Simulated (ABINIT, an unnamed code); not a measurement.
# CsH (Fm-3m): G0W0 with ABINIT, start to end, part 3 of 3

Wanted: ground state, empty states, screening and self-energy for CsH (Fm-3m).

ABINIT 10.8.3.22 (patched build); LDA and many-body steps on it, plane waves. Known limits of the many-body steps: not at the basis limit; no spin-orbit coupling.

So far. Step 4 (Empty states on the mesh, 4×4×4 mesh, 120 bands): On this mesh the gap is 1.956 eV. Step 5 (Screening, 4×4×4 mesh, 110 bands, screening to 176.9 eV): Local fields lower ε∞ by 14 %.

The database entry behind the starting cell differs from later determinations by our own check (0.1 to 0.3 % short, probably kX units), so it need not match the best structure at ambient conditions.

### 6. Self-energy, 4×4×4 mesh, 110 bands, screening to 176.9 eV

The self-energy is evaluated for the states that the input lists, and the levels follow from it, in one-shot runs by the linearised quasiparticle equation.

This step: G0W0 on LDA, plane waves, norm-conserving pseudopotentials.

Contents of run.abi:

```
acell 3*1.0 Angstrom
rprim 
  -0.000000000000 3.188000000000 3.188000000000
  3.188000000000 -0.000000000000 3.188000000000
  3.188000000000 3.188000000000 -0.000000000000
ntypat 2
znucl 55 1
natom 2
typat 1 2
xred 
  0.000000000000 0.000000000000 0.000000000000
  0.500000000000 0.500000000000 0.500000000000
pp_dirpath "pseudos"
pseudos "Cs.upf, H.upf"
ecut 31
ngkpt 4 4 4
nshiftk 1
shiftk 0 0 0
kptopt 1
chksymbreak 0
istwfk *1
occopt 1
irdwfk 1
optdriver 4
nband 110
gwcalctyp 0
ecutsigx 31
symsigma 1
nkptgw 2
kptgw 
  0.5000000000 0.0000000000 0.0000000000
  0.0000000000 0.0000000000 0.0000000000
bdgw 
  3 8
  2 8
ecuteps 6.5
irdscr 1
ppmodel 1
indata_prefix "in"
outdata_prefix "out"
tmpdata_prefix "tmp"
```

The run is started by

```bash
abinit run.abi > log
```

Numbers of over 12 decimals in the logs are rounded to 6 here.

The program printed:

```text
.Version 10.8.3.22 of ABINIT. v10.8.2 released Aug 2026.

 Symmetries : space group Fm -3 m (#225); Bravais cF (face-center cubic)
[... echo of the input left out ...]
== DATASET  1 ==================================================================
-   mpi_nproc: 1, omp_nthreads: -1 (-1 if OMP is not activated)

--- !DatasetInfo
iteration_state: {dtset: 1, }
dimensions: {natom: 2, nkpt: 8, mband: 110, nsppol: 1, nspinor: 1, nspden: 1, mpw: 3647, }
cutoff_energies: {ecut:  31.0, pawecutdg:  -1.0, }
electrons: {nelect:   1.00000000E+01, charge:   0.00000000E+00, occopt:   1.00000000E+00, tsmear:   1.00000000E-02, }

 SIGMA: Calculation of the GW corrections

 Based on a program developped by R.W. Godby, V. Olevano, G. Onida, and L. Reining.
 Incorporated in ABINIT by V. Olevano, G.-M. Rignanese, and M. Torrent.
.Using double precision arithmetic ; gwpc =  8

[... cell and pseudopotentials left out ...]
--------------------------------------------------------------------------------

 ==== K-mesh for the wavefunctions ====
 Number of points in the irreducible wedge :     8
[... list of points left out ...]
 Together with 48 symmetry operations and time-reversal symmetry
 yields    64 points in the full Brillouin Zone.

 ==== Q-mesh for screening function ====
 Number of points in the irreducible wedge :     8
[... list of points left out ...]
 Together with 48 symmetry operations and time-reversal symmetry
 yields    64 points in the full Brillouin Zone.

 vcoul_init : cutoff-mode = AUXILIARY_FUNCTION
 q-points for optical limit:   1
     1)      0.000010    0.000020    0.000030
 setmesh: FFT mesh size selected  =    45x   45x   45
          total number of points  =        91125

 Number of electrons calculated from density =   10.0000; Expected =   10.0000
 average of density, n =  0.022867
 r_s =    2.1856
 omega_plasma =   14.5870 [eV]

 === KS Band Gaps ===
  >>>> For spin  1
   Minimum direct gap =   1.9563 [eV], located at k-point      :   0.5000  0.0000  0.0000
   Fundamental gap    =   1.9563 [eV], Top of valence bands at :   0.5000  0.0000  0.0000
                                       Bottom of conduction at :   0.5000  0.0000  0.0000
 SIGMA fundamental parameters:
 PLASMON POLE MODEL  1
 number of plane-waves for SigmaX                 3647
 number of plane-waves for SigmaC and W            331
 number of plane-waves for wavefunctions          3647
 number of bands                                   110
 number of independent spin polarizations            1
 number of spinorial components                      1
 number of k-points in IBZ                           8
 number of q-points in IBZ                           8
 number of symmetry operations                      48
 number of k-points in BZ                           64
 number of q-points in BZ                           64
 number of frequencies for dSigma/dE                 9
 frequency step for dSigma/dE [eV]                0.25
 number of omega for Sigma on real axis              0
 max omega for Sigma on real axis  [eV]           0.00
 zcut for avoiding poles [eV]                     0.10

 EPSILON^-1 parameters (SCR file):
 dimension of the eps^-1 matrix on file            331
 dimension of the eps^-1 matrix used               331
 number of plane-waves for wavefunctions          3647
 number of bands                                   110
 number of q-points in IBZ                           8
 number of frequencies                               2
 number of real frequencies                          1
 number of imag frequencies                          1

 matrix elements of self-energy operator (all in [eV])

 Perturbative Calculation

--- !SelfEnergy_ee
iteration_state: {dtset: 1, }
kpoint     : [   0.500,    0.000,    0.000, ]
spin       : 1
KS_gap     :    1.956
QP_gap     :    4.136
Delta_QP_KS:    2.180
data: !SigmaeeData |
     Band     E0 <VxcDFT>   SigX SigC(E0)      Z dSigC/dE  Sig(E)    E-E0       E
        3  -6.239 -12.949 -17.428   2.206   0.777  -0.286 -14.716  -1.767  -8.006
        4  -6.239 -12.949 -17.428   2.206   0.777  -0.286 -14.716  -1.767  -8.006
        5   1.748 -10.145 -13.340   1.402   0.773  -0.293 -11.532  -1.387   0.360
        6   3.704  -6.808  -2.820  -3.033   0.831  -0.204  -6.015   0.793   4.497
        7   6.327  -8.086  -3.583  -3.287   0.819  -0.220  -7.090   0.997   7.324
        8   6.327  -8.086  -3.583  -3.287   0.819  -0.220  -7.090   0.997   7.324

--- !SelfEnergy_ee
iteration_state: {dtset: 1, }
kpoint     : [   0.000,    0.000,    0.000, ]
spin       : 1
KS_gap     :    6.878
QP_gap     :    9.285
Delta_QP_KS:    2.406
data: !SigmaeeData |
     Band     E0 <VxcDFT>   SigX SigC(E0)      Z dSigC/dE  Sig(E)    E-E0       E
        2  -6.143 -13.045 -17.504   2.191   0.779  -0.284 -14.811  -1.766  -7.909
        3  -6.143 -13.045 -17.504   2.191   0.779  -0.284 -14.811  -1.766  -7.909
        4  -6.143 -13.045 -17.504   2.191   0.779  -0.284 -14.811  -1.766  -7.909
        5  -0.114  -8.411 -11.824   1.650   0.769  -0.300  -9.768  -1.357  -1.470
        6   6.764  -8.085  -3.323  -3.473   0.815  -0.227  -7.035   1.050   7.814
        7   6.764  -8.085  -3.323  -3.473   0.815  -0.227  -7.035   1.050   7.814
        8   6.764  -8.085  -3.323  -3.473   0.815  -0.227  -7.035   1.050   7.814

== END DATASET(S) ==============================================================
================================================================================

 -outvars: echo values of variables after computation  --------
           etotal      0.0000000000E+00
            nband         110
             nkpt           8
          spgroup         225
 [... the other variables as echoed above ...]

 Calculation completed.
```

Hardware: 1 MPI rank of Arm Neoverse V1, shared host.

This step gave:

* G0W0 gap on the points computed: 4.137 eV
* starting gap on the mesh: 1.956 eV
* k of the valence top: 0.5, 0, 0
* k of the conduction bottom: 0.5, 0, 0
* Z at the valence top: 0.773
* Z at the conduction bottom: 0.831
* least direct G0W0 gap on the computed points: 4.137 eV

The gap on the mesh goes from 1.96 eV to 4.14 eV, a correction of +2.18 eV.

Limits: finite bands, cutoff and mesh; no spin-orbit coupling. v1 is the top filled band, c1 the lowest empty one. Levels before and after the correction, in eV, zero at the valence-band top of each column:

```
           conduction bottom  valence top
Kohn-Sham               1.96         0.00
     G0W0               4.14         0.00
```

|  | level | energy (eV) |
| --- | --- | --- |
| Kohn-Sham | (0.5 0 0) v3-v2 | -7.987 |
| Kohn-Sham | (0.5 0 0) v1 | 0.000 |
| Kohn-Sham | (0.5 0 0) c1 | 1.956 |
| Kohn-Sham | (0.5 0 0) c2-c3 | 4.579 |
| G0W0 | (0.5 0 0) v3-v2 | -8.366 |
| G0W0 | (0.5 0 0) v1 | 0.000 |
| G0W0 | (0.5 0 0) c1 | 4.137 |
| G0W0 | (0.5 0 0) c2-c3 | 6.964 |

### 8. What came out

| Item | Value |
| --- | --- |
| LDA gap | 1.96 eV, direct |
| G0W0 gap on the mesh | 4.14 eV |
| GW settings | 4×4×4 mesh, 110 bands, screening to 176.9 eV, Godby-Needs plasmon pole |
| known limits | not at the basis limit; no spin-orbit coupling |

**Reading.** G0W0 moves the gap on the mesh from 1.96 eV to 4.14 eV (+2.18 eV), with Z of 0.77 and 0.83 at the edges. Local fields lower the RPA ε∞ on this mesh from 3.76 to 3.25. Only 2 of the mesh's irreducible points were corrected, so a valley elsewhere could overtake. Bands and cutoff are finite, so the gap is not at the basis limit. The miss can reach some tenths of an eV and take either sign; the mesh is an error of its own. In the G0W0 run levels were corrected at 2 k points alone, so a gap called «on the mesh» is the least over those, and an edge elsewhere would be missed. The many-body steps are scalar-relativistic: spin-orbit coupling is not in them.

[Paths, hosts, dates, memory and timing lines, banners, echoed tables and standing remarks are left out of the program output.]

[Logs are printed without paths, hosts, clocks, repeated set-up lines and the standing remarks that a program may print on its own settings, such as how far it seeks lower states.]

[Runs of the session that timed out or met a known fault of the program may be left out.]

[Hosts, paths, dates, database ids (printed as entryN), source tags and the programs' standing remarks are cut or masked in the printed files.]

[G0W0 gaps are taken among the corrected bands and points alone; a level outside them can change the order at an edge.]

[Where the unnamed code stands beside ABINIT at settings called matched, ABINIT's density can come from a denser mesh and the files from another edition; pairs whose starting gaps differed by over 0.03 eV were left out, so agreement reads better than it is.]
